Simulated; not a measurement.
# The substitutional impurity B_Li in LiF (Fm-3m) at charge +1

One charge state (+1) of a substitutional impurity in LiF (Fm-3m), run in a cell of 54 host atoms with 1 Li taken out and 1 B put in.

Method: plane-wave PAW DFT, PBEsol; relaxation and single points of a defect supercell at fixed charge in a uniform background.

## 1. The starting structure

The cell holds 54 atoms: 26 Li, 27 F and 1 B. Its edges and angles: a = 8.499 Å, b = 8.499 Å, c = 8.499 Å, α = 60.0°, β = 60.0°, γ = 60.0°. It derives from LiF (space group Fm-3m). Nearest the centre at fractional (0.667, 0.667, 0.333): B51 at 0.00 Å, F28 at 2.00 Å, F34 at 2.00 Å, F32 at 2.00 Å, F44 at 2.00 Å, F46 at 2.00 Å, F50 at 2.00 Å, Li13 at 2.83 Å. The cell carries charge +1.

Structure file:

```xyz
54
Lattice="0.0000 6.0099 6.0099 6.0099 0.0000 6.0099 6.0099 6.0099 0.0000" Properties=species:S:1:pos:R:3 pbc="T T T"
Li    0.0000    0.0000    0.0000
F     2.0033    2.0033    2.0033
Li    2.0033    2.0033    0.0000
F     4.0066    4.0066    2.0033
Li    4.0066    4.0066    0.0000
F     6.0099    6.0099    2.0033
Li    2.0033    0.0000    2.0033
F     4.0066    2.0033    4.0066
Li    4.0066    2.0033    2.0033
F     6.0099    4.0066    4.0066
Li    6.0099    4.0066    2.0033
F     8.0132    6.0099    4.0066
Li    4.0066    0.0000    4.0066
F     6.0099    2.0033    6.0099
Li    6.0099    2.0033    4.0066
F     8.0132    4.0066    6.0099
Li    8.0132    4.0066    4.0066
F    10.0165    6.0099    6.0099
Li    0.0000    2.0033    2.0033
F     2.0033    4.0066    4.0066
Li    2.0033    4.0066    2.0033
F     4.0066    6.0099    4.0066
Li    4.0066    6.0099    2.0033
F     6.0099    8.0132    4.0066
Li    2.0033    2.0033    4.0066
F     4.0066    4.0066    6.0099
Li    4.0066    4.0066    4.0066
F     6.0099    6.0099    6.0099
Li    6.0099    6.0099    4.0066
F     8.0132    8.0132    6.0099
Li    4.0066    2.0033    6.0099
F     6.0099    4.0066    8.0132
Li    6.0099    4.0066    6.0099
F     8.0132    6.0099    8.0132
Li    8.0132    6.0099    6.0099
F    10.0165    8.0132    8.0132
Li    0.0000    4.0066    4.0066
F     2.0033    6.0099    6.0099
Li    2.0033    6.0099    4.0066
F     4.0066    8.0132    6.0099
Li    4.0066    8.0132    4.0066
F     6.0099   10.0165    6.0099
Li    2.0033    4.0066    6.0099
F     4.0066    6.0099    8.0132
Li    4.0066    6.0099    6.0099
F     6.0099    8.0132    8.0132
Li    6.0099    8.0132    6.0099
F     8.0132   10.0165    8.0132
Li    4.0066    4.0066    8.0132
F     6.0099    6.0099   10.0165
B     6.0099    6.0099    8.0132
F     8.0132    8.0132   10.0165
Li    8.0132    8.0132    8.0132
F    10.0165   10.0165   10.0165
```

Known beforehand: the electronic dielectric constant, 2.09, and the static one, 9.46, from a response run on this crystal (DFPT, PBEsol) at that run's own cell.

The cell's shortest repeat is 8.5 Å.

The total moment is held at 1 μB.

## 2. Relaxing the atoms, PBEsol

Random displacements of about 0.05 Å break the site symmetry at the start, so that the relaxation can reach a distorted minimum if there is one. Forces are taken at one point at (¼, ¼, ¼). The cell holds 1 electron fewer than the neutral one, with a uniform background that keeps it neutral on the whole. The electron count is odd, so at least one spin is unpaired; this run locks the moment at 1 μB.

File qp1_M1.relax/input.yaml:

```yaml
crystal:
  lattice:
    - [0.0, 2.00329385, 2.00329385]
    - [2.00329385, 0.0, 2.00329385]
    - [2.00329385, 2.00329385, 0.0]
  atoms:
    - { symbol: Li, position: [0.0, 0.0, 0.0] }
    - { symbol: F, position: [0.5, 0.5, 0.5] }
  supercell: [3, 3, 3]
  defects: [{ substitution: { at: 50, symbol: B } }]
total_charge: 1
basis:
  ecutwfc: 420
  xc_grid: 2
hamiltonian:
  xc: pbesol
  pseudopotentials: { kind: paw, paw: { folder: soft_1 }, xc_functional: pbe }
kpoints:
  mp_grid: { grid: [1, 1, 1], shift: [0.25, 0.25, 0.25] }
magnetization:
  spin_polarized: true
  initial_magnetization: 1
  spin_locking: { lock_magnetization: hard }
scf:
  occupations: { method: fixed }
  max_iter: 60
output:
  forces: true
  charged_corrections: { epsilon: 2.09, static_epsilon: 9.46 }
relax:
  f_tol: 0.02
  max_steps: 80
  random_displacement: { amplitude: 0.05, seed: 3803 }
checkpoint:
  write: "../qp1_M1.relax.run"
  compress: false
  write_wavefunctions: true
  write_every: 100000
```

On the command line:

```
> dft run input.yaml --threads 4 --pin off --max-ram 7536MiB --backend cpu --events-out ev --progress --plain --runs-dir out
```

Numbers of over 12 decimals in the logs are rounded to 6 here.

The log of the run:

```text
[... repeated set-up lines and file paths are left out, and long positions are rounded to six places ...]
Engine: dft, aarch64-unknown-linux-gnu
Pseudopotentials: kind: paw
Pseudopotential: Li, paw, valence charge 3, recommended cutoff 420 eV (normal), soft_1/Li.paw
Pseudopotential: F, paw, valence charge 7, recommended cutoff 420 eV (normal), soft_1/F.paw
Pseudopotential: B, paw, valence charge 3, recommended cutoff 420 eV (normal), soft_1/B.paw
Functional definition: PBEsol
  exchange = pbesol_x
  correlation = pbesol_c
Crystal: 54 atoms, lattice volume = 434.138 Å³
Basis set: ecut = 420 eV, 8441 PW (Γ), exchange–correlation on 120×120×120 points (8 copies of the dense FFT grid, shifted against one another)
Bands: 189, of which v1, the nominal top of the filled ones, is band 135 counted from 1 (134 counted from 0)
Symmetry: 1 space group operations
k-points: 1
Non-local potential: Li, projectors of the file, l = 0: 3, l = 1: 2, l = 2: 1
Non-local potential: F, projectors of the file, l = 0: 2, l = 1: 2, l = 2: 1
Non-local potential: B, projectors of the file, l = 0: 2, l = 1: 2, l = 2: 1
PAW form: soft (Blöchl's): semilocal exchange-correlation on the pseudo side does not see the compensation charge
PAW frozen core: F, regenerated for the run's functional, and the local potential with it (the file was generated under x = pbe(κ = 0.804, μ = 0.219515), c = pbe(β = 0.066725))
PAW frozen core: B, regenerated for the run's functional, and the local potential with it (the file was generated under x = pbe(κ = 0.804, μ = 0.219515), c = pbe(β = 0.066725))
PAW one-centre angular grid: Li, 110 points (default); XC on 64 Gauss nodes
PAW one-centre angular grid: F, 110 points (default); XC on 64 Gauss nodes
PAW one-centre angular grid: B, 110 points (default); XC on 64 Gauss nodes
Initial density: superposition of atomic densities (chi_scale 0.1, normalization cell, long waves kept (reshape's long-wave potential 0.06 eV rms))
Starting moments: Σ|m| = 1 μB on 54 of 54 sites
Initial wavefunctions: pseudopotential atomic-orbital guess
Functional: x = pbesol(κ = 0.804, μ = 0.123457), c = pbesol(β = 0.046)
SCF iter   1: F=—  HF=-27122.276406 eV  |F-HF|=—  |Δ(HF+E_count)|=         —  Δρ=3.50e-2 (↑2.83e-2 ↓3.50e-2)  dr2=1.39e1  dr2_m=1.83e-1  M=1.000 μB ∫|m|=1.016 μB  β_m=0.30  ethr=3.10e-3  ⟨swp⟩=5.0  Hψ=1199  notcnv=0  defer=94
preconditioner: auto → Resta (q_TF=auto, 2.519 Å⁻¹)  ε∞=2.8  [insulator: Δε(μ)=2.765 eV  Ē_g=19.504 eV  n_scr=112 (ndim 8)  ℏωp=26.3 eV  f_vac=0.000  ε∞_Penn≈2.8]
spin=Collinear: Resta preconditioning applied to the charge; magnetization (m = ρ↑ − ρ↓) channel mixes plain (no charge-response kernel on spin).
SCF iter   2: F=—  HF=-27122.187311 eV  |F-HF|=—  |Δ(HF+E_count)|=   8.91e-2  Δρ=2.50e-2 (↑2.03e-2 ↓2.50e-2)  dr2=6.82e0  dr2_m=1.11e-1  M=1.000 μB ∫|m|=1.025 μB  β_m=0.64  ethr=3.10e-3  ⟨swp⟩=2.0  Hψ=402  notcnv=0  defer=102
SCF iter   3: F=—  HF=-27122.948577 eV  |F-HF|=—  |Δ(HF+E_count)|=   7.61e-1  Δρ=6.99e-3 (↑6.85e-3 ↓6.99e-3)  dr2=5.85e-1  dr2_m=1.24e-3  M=1.000 μB ∫|m|=1.043 μB  β_m=0.59  ethr=2.54e-3  ⟨swp⟩=2.5  Hψ=563  notcnv=0  defer=104
SCF iter   4: F=—  HF=-27122.837213 eV  |F-HF|=—  |Δ(HF+E_count)|=   1.11e-1  Δρ=1.70e-3 (↑1.70e-3 ↓1.67e-3)  dr2=4.10e-2  dr2_m=2.51e-4  M=1.000 μB ∫|m|=1.046 μB  β_m=0.69  ethr=2.17e-4  ⟨swp⟩=2.0  Hψ=616  notcnv=0  defer=104
SCF iter   5: F=—  HF=-27122.845161 eV  |F-HF|=—  |Δ(HF+E_count)|=   7.95e-3  Δρ=5.80e-4 (↑5.70e-4 ↓5.80e-4)  dr2=4.56e-3  dr2_m=4.47e-5  M=1.000 μB ∫|m|=1.046 μB  β_m=0.74  ethr=1.52e-5  ⟨swp⟩=2.0  Hψ=556  notcnv=0  defer=105
SCF iter   6: F=—  HF=-27122.847111 eV  |F-HF|=—  |Δ(HF+E_count)|=   1.95e-3  Δρ=3.36e-4 (↑3.28e-4 ↓3.36e-4)  dr2=1.05e-3  dr2_m=3.47e-6  M=1.000 μB ∫|m|=1.045 μB  β_m=0.68  ethr=1.70e-6  ⟨swp⟩=2.0  Hψ=498  notcnv=0  defer=105
SCF iter   7: F=—  HF=-27122.847022 eV  |F-HF|=—  |Δ(HF+E_count)|=   8.90e-5  Δρ=6.26e-5 (↑6.26e-5 ↓5.84e-5)  dr2=4.43e-5  dr2_m=8.06e-7  M=1.000 μB ∫|m|=1.045 μB  β_m=0.76  ethr=3.91e-7  ⟨swp⟩=2.0  Hψ=498  notcnv=0  defer=105
SCF iter   8: F=—  HF=-27122.847040 eV  |F-HF|=—  |Δ(HF+E_count)|=   1.78e-5  Δρ=4.17e-5 (↑3.87e-5 ↓4.17e-5)  dr2=1.65e-5  dr2_m=1.29e-7  M=1.000 μB ∫|m|=1.045 μB  β_m=0.67  ethr=3.72e-9  ⟨swp⟩=3.0  Hψ=912  notcnv=0
SCF iter   9: F=-27122.847038 eV  HF=-27122.847038 eV  |F-HF|=2.44e-7  |Δ(HF+E_count)|=   1.96e-6  Δρ=6.96e-6 (↑6.96e-6 ↓6.83e-6)  dr2=6.29e-7  dr2_m=6.32e-9  M=1.000 μB ∫|m|=1.045 μB  ethr=3.72e-9  ⟨swp⟩=3.0  Hψ=837  notcnv=0
SCF 1 converged in 9 iterations: F = -27122.847038 eV  dr2 = 6.29e-7
  greatest PAW one-centre occupation: 1.000 electrons in one spin orbital (limit 2), on the Li atom at site 0 (counted from 0), in its partial waves of l = 0
relax step   1: F+E_penalty+E_count = -27122.84703807 eV  Δ(F+E_penalty+E_count) = +0.000e0 eV  max|allowed force component| = 1.557e0 eV/Å  Δτ_max = 0.0000 Å  (9 SCF iters, dr2 threshold 1.00e-5 eV, accepted)
[... the SCF cycles and remarks between the steps are left out from here to the last step ...]
relax step   2: F+E_penalty+E_count = -27123.54019270 eV  Δ(F+E_penalty+E_count) = -6.932e-1 eV  max|allowed force component| = 1.001e0 eV/Å  Δτ_max = 0.0822 Å  (5 SCF iters, dr2 threshold 1.00e-4 eV, accepted)
relax step   3: F+E_penalty+E_count = -27123.93687758 eV  Δ(F+E_penalty+E_count) = -3.967e-1 eV  max|allowed force component| = 1.003e0 eV/Å  Δτ_max = 0.1029 Å  (6 SCF iters, dr2 threshold 6.26e-5 eV, accepted)
relax step   4: F+E_penalty+E_count = -27124.31548993 eV  Δ(F+E_penalty+E_count) = -3.786e-1 eV  max|allowed force component| = 1.571e0 eV/Å  Δτ_max = 0.0985 Å  (6 SCF iters, dr2 threshold 1.00e-4 eV, accepted)
relax step   5: F+E_penalty+E_count = -27125.39139055 eV  Δ(F+E_penalty+E_count) = -1.076e0 eV  max|allowed force component| = 1.497e0 eV/Å  Δτ_max = 0.2000 Å  (7 SCF iters, dr2 threshold 1.00e-4 eV, accepted)
relax step   6: F+E_penalty+E_count = -27125.57359680 eV  Δ(F+E_penalty+E_count) = -1.822e-1 eV  max|allowed force component| = 2.189e0 eV/Å  Δτ_max = 0.1947 Å  (6 SCF iters, dr2 threshold 1.00e-4 eV, accepted)
relax step   7: F+E_penalty+E_count = -27125.80617437 eV  Δ(F+E_penalty+E_count) = -2.326e-1 eV  max|allowed force component| = 2.131e-1 eV/Å  Δτ_max = 0.1231 Å  (5 SCF iters, dr2 threshold 1.00e-4 eV, accepted)
relax step   8: F+E_penalty+E_count = -27125.82227639 eV  Δ(F+E_penalty+E_count) = -1.610e-2 eV  max|allowed force component| = 6.895e-2 eV/Å  Δτ_max = 0.0238 Å  (5 SCF iters, dr2 threshold 2.84e-6 eV, accepted)
SCF iter   1: F=—  HF=-27125.822124 eV  |F-HF|=—  |Δ(HF+E_count)|=         —  Δρ=4.73e-4 (↑4.29e-4 ↓4.73e-4)  dr2=1.18e-3  dr2_m=5.47e-5  M=1.000 μB ∫|m|=1.025 μB  β_m=0.30  ethr=5.06e-6  ⟨swp⟩=5.0  Hψ=711  notcnv=0  defer=105
SCF iter   2: F=—  HF=-27125.822313 eV  |F-HF|=—  |Δ(HF+E_count)|=   1.89e-4  Δρ=3.33e-4 (↑3.03e-4 ↓3.33e-4)  dr2=6.16e-4  dr2_m=2.88e-5  M=1.000 μB ∫|m|=1.025 μB  β_m=0.65  ethr=4.38e-7  ⟨swp⟩=1.5  Hψ=395  notcnv=0  defer=105
SCF iter   3: F=—  HF=-27125.822546 eV  |F-HF|=—  |Δ(HF+E_count)|=   2.33e-4  Δρ=3.92e-5 (↑3.92e-5 ↓3.82e-5)  dr2=1.63e-5  dr2_m=5.82e-8  M=1.000 μB ∫|m|=1.025 μB  β_m=0.60  ethr=2.29e-7  ⟨swp⟩=2.0  Hψ=555  notcnv=0  defer=97
SCF iter   4: F=—  HF=-27125.823119 eV  |F-HF|=—  |Δ(HF+E_count)|=   5.73e-4  Δρ=1.38e-5 (↑1.30e-5 ↓1.38e-5)  dr2=1.69e-6  dr2_m=1.96e-8  M=1.000 μB ∫|m|=1.025 μB  β_m=0.77  ethr=6.06e-9  ⟨swp⟩=2.0  Hψ=503  notcnv=0  defer=92
SCF iter   5: F=—  HF=-27125.823120 eV  |F-HF|=—  |Δ(HF+E_count)|=   5.83e-7  Δρ=3.36e-6 (↑3.20e-6 ↓3.36e-6)  dr2=1.26e-7  dr2_m=1.15e-9  M=1.000 μB ∫|m|=1.025 μB  β_m=0.82  ethr=6.29e-10  ⟨swp⟩=2.0  Hψ=536  notcnv=0  defer=92
SCF iter   6: F=-27125.823120 eV  HF=-27125.823120 eV  |F-HF|=2.81e-8  |Δ(HF+E_count)|=   4.36e-8  Δρ=2.22e-6 (↑2.22e-6 ↓2.20e-6)  dr2=4.54e-8  dr2_m=1.18e-10  M=1.000 μB ∫|m|=1.025 μB  ethr=3.72e-11  ⟨swp⟩=3.0  Hψ=922  notcnv=0
SCF 9 converged in 6 iterations: F = -27125.823120 eV  dr2 = 4.54e-8
relax step   9: F+E_penalty+E_count = -27125.82312000 eV  Δ(F+E_penalty+E_count) = -8.436e-4 eV  max|allowed force component| = 1.568e-2 eV/Å  Δτ_max = 0.0102 Å  (6 SCF iters, accepted)
NSCF: frozen V_eff on 1 k-points
the band table was solved once a step of the walk had ended and its energy, with any forces and stress, was formed, with the checks that follow a solve (1806 applications of the Hamiltonian). They found nothing against the state; [...]
SCF converged after 6 iterations
Stability checked in part: among states of this total moment the steps that led to this state did not find it unstable. No probe was made; neither looks for a lower state of another moment (fixed_total_moment; see scf.lower_state_search)
Magnetization: 1.0000 μB (135.0000 up, 134.0000 down)
Absolute magnetization: 1.0252 μB (∫|ρ↑−ρ↓|, with the PAW one-centre terms)
Spin contamination: 0.0017 ħ² per cell (⟨S²⟩ above its minimum at these occupations)
Per-site moments (μB) at R_I (Å): [(0.00097245, 0.764851), (-4.3041406409210074e-5, 0.781873), (4.85087318964179e-5, 0.824483), [... 51 left out ...]
Free energy (F): -27125.823120 eV
Harris-Foulkes:  -27125.823120 eV  (|F-HF|=2.81e-8)
Internal energy: -27125.823120 eV  (E = F + TS)
E sigma→0 (E₀):  -27125.823120 eV
Fermi energy:    5.963568 (↑ 5.963568, ↓ 1.237352) eV
--- Per-component energies (eV) ---
  E_band       = -3077.453986
  E_kinetic    = 5848.170634
  E_local      = -17630.220352  (includes V_loc(G=0)·N_el)
  E_nonlocal   = 1867.838926
  E_hartree    = 6122.567452
  E_xc         = -2332.134960
  E_vxc        = -3009.025881  (∫ρ·V_xc dr)
  E_paw        = -6016.855921  (= ΣΔE_a)
  E_vpaw       = -2399.392566  (= ΣTr[D̂ρ^β])
  E_aug_tail   = 0.026006  (compensation charges beyond the density's cutoff)
  E_ewald      = -14986.375568
  E_core_change = 1.160663  (= ΣΔE_core)
  E_smearing   = -0.000000  (= −TS)
  E_closure    = -0.000000  (closes the sum)
  E_deformation_potential = 15.718469  (in the stress; not in F)
  Σ components = -27125.823120   (vs F -27125.823120, Δ=0.00e0)
--- Forces (eV/Å), atoms counted from 1 ---
  atom   1  Li     0.00068661     0.00132863    -0.00072718
  atom   2  F     -0.00144528    -0.00167776     0.00186935
  [... 25 atoms left out ...]
  atom  28  F      0.00042360    -0.00426878    -0.00098398
  [... 3 atoms left out ...]
  atom  32  F     -0.00148511     0.00090716     0.00216205
  [... 1 atom left out ...]
  atom  34  F      0.00279378    -0.00236865     0.00174970
  atom  35  Li     0.01087752    -0.01406697    -0.01134114
  [... 8 atoms left out ...]
  atom  44  F     -0.00184880    -0.00275381     0.00218272
  [... 1 atom left out ...]
  atom  46  F     -0.00065310     0.00377886     0.00108650
  atom  47  Li    -0.01568356     0.01057163    -0.01002168
  [... 2 atoms left out ...]
  atom  50  F     -0.00124073    -0.00203655    -0.00240891
  atom  51  B     -0.00777920    -0.00178462     0.00235478
  [... 1 atom left out ...]
  atom  53  Li     0.00984987     0.01028012     0.01306903
  [... 1 atom left out ...]
  max |Σ_I F_I| component: 3.72e-5 eV/Å
--- Charged-cell corrections in eV (Makov–Payne, q = +1.000 e, ε = 9.460) ---
  F (periodic)     = -27125.823120  (uncorrected; the corrections below are reported, never added to it)
  E_corr1          = +0.290309  (monopole, q²α_M/2εL)
  F Makov-Payne    = -27125.532811  (F + E_corr1; no measured alignment; for a localised charge, not one spread in a band: unchecked)
  no potential alignment in this run, which stands beside a crystal: run the host's input off dft write-host-input, and read the two finished runs by dft place-levels (neither reads a slab, a wire or a sheet, whose cell leaves a vacuum)
--- Band table (eV) ---
  k-point 0 ↑: bands = ["-39.1920", "-39.1740", "-39.1676", "-39.1642", [... 181 left out ...] "18.2397", "18.3672", "18.5031", "18.5685"]
  k-point 0 ↓: bands = ["-39.1911", "-39.1725", "-39.1661", "-39.1626", [... 181 left out ...] "18.2630", "18.4388", "18.5227", "18.6132"]
--- Relaxed structure (9 steps of the walk, 9 accepted, 0 SCFs on fresh bases) ---
  F+E_penalty+E_count = -27125.82312000 eV   max|allowed force component| = 1.568e-2 eV/Å
  atoms:
    - { symbol: Li, position: [0.003209, 0.003741, -0.005758] }
    - { symbol: F, position: [0.166851, 0.167391, 0.162859] }
    [... 25 atoms left out ...]
    - { symbol: F, position: [0.522715, 0.523146, 0.493904] }
    [... 3 atoms left out ...]
    - { symbol: F, position: [0.481966, 0.849506, 0.152837] }
    [... 1 atom left out ...]
    - { symbol: F, position: [0.522647, 0.794353, 0.493539] }
    - { symbol: Li, position: [0.304750, 0.667494, 0.694235] }
    [... 8 atoms left out ...]
    - { symbol: F, position: [0.848909, 0.482545, 0.152944] }
    [... 1 atom left out ...]
    - { symbol: F, position: [0.793830, 0.523365, 0.493322] }
    - { symbol: Li, position: [0.666903, 0.305341, 0.694250] }
    [... 2 atoms left out ...]
    - { symbol: F, position: [0.848999, 0.849494, 0.152952] }
    - { symbol: B, position: [0.640934, 0.641619, 0.409707] }
    [... 1 atom left out ...]
    - { symbol: Li, position: [0.667212, 0.667742, 0.694182] }
    [... 1 atom left out ...]
```

Wall time 50 s (4 threads of Arm Neoverse V2, shared host); peak memory 1.2 GiB.

The steps of the relaxation:

```csv
step,energy less that of the first step (eV),largest force component (eV/Å)
1,0.0000,1.5568
2,-0.6932,1.0007
3,-1.0898,1.0032
4,-1.4685,1.5709
5,-2.5444,1.4969
6,-2.7266,2.1889
7,-2.9591,0.2131
8,-2.9752,0.0689
9,-2.9761,0.0157
```

The atoms that moved most (Å, from the sites as typed, ahead of the random displacement, the mean shift of all atoms taken out):

```csv
atom,dx,dy,dz,length
B51,0.306,0.305,-0.306,0.529
F46,0.097,-0.277,-0.098,0.310
F34,-0.276,0.098,-0.099,0.309
F28,0.100,0.100,0.274,0.309
Li53,0.169,0.169,0.009,0.239
Li35,0.168,-0.006,-0.168,0.237
Li47,-0.005,0.168,-0.168,0.237
F32,0.011,-0.191,-0.012,0.192
```

The largest force component ends at 0.0157 eV/Å, within the tolerance of 0.02 eV/Å. The energy fell by 2.98 eV, counted from the randomly displaced start.

Neighbours of B51 at the end:

```csv
atom,distance (Å)
F46,1.452
F34,1.452
F28,1.452
F44,2.533
F32,2.534
F50,2.534
Li35,2.656
Li47,2.657
Li53,2.659
```

Among the atoms that came to bonding distance: F28–B51 1.45 Å (from 2.00); F34–B51 1.45 Å (from 2.00); F46–B51 1.45 Å (from 2.00).

(Part 1 of 2 ends here.)

[Logs are printed without paths, hosts, clocks, repeated set-up lines and the standing remarks that a program may print on its own settings, such as how far it seeks lower states.]

[Hosts, paths, dates, database ids (printed as entryN), source tags and the programs' standing remarks are cut or masked in the printed files.]

[A defect's name tells the site on which it was built; relaxed atoms can leave that site.]

[For some hosts the program warned that the k-mesh of the response run may be too coarse for force constants and the static dielectric constant; such warnings are not shown here.]
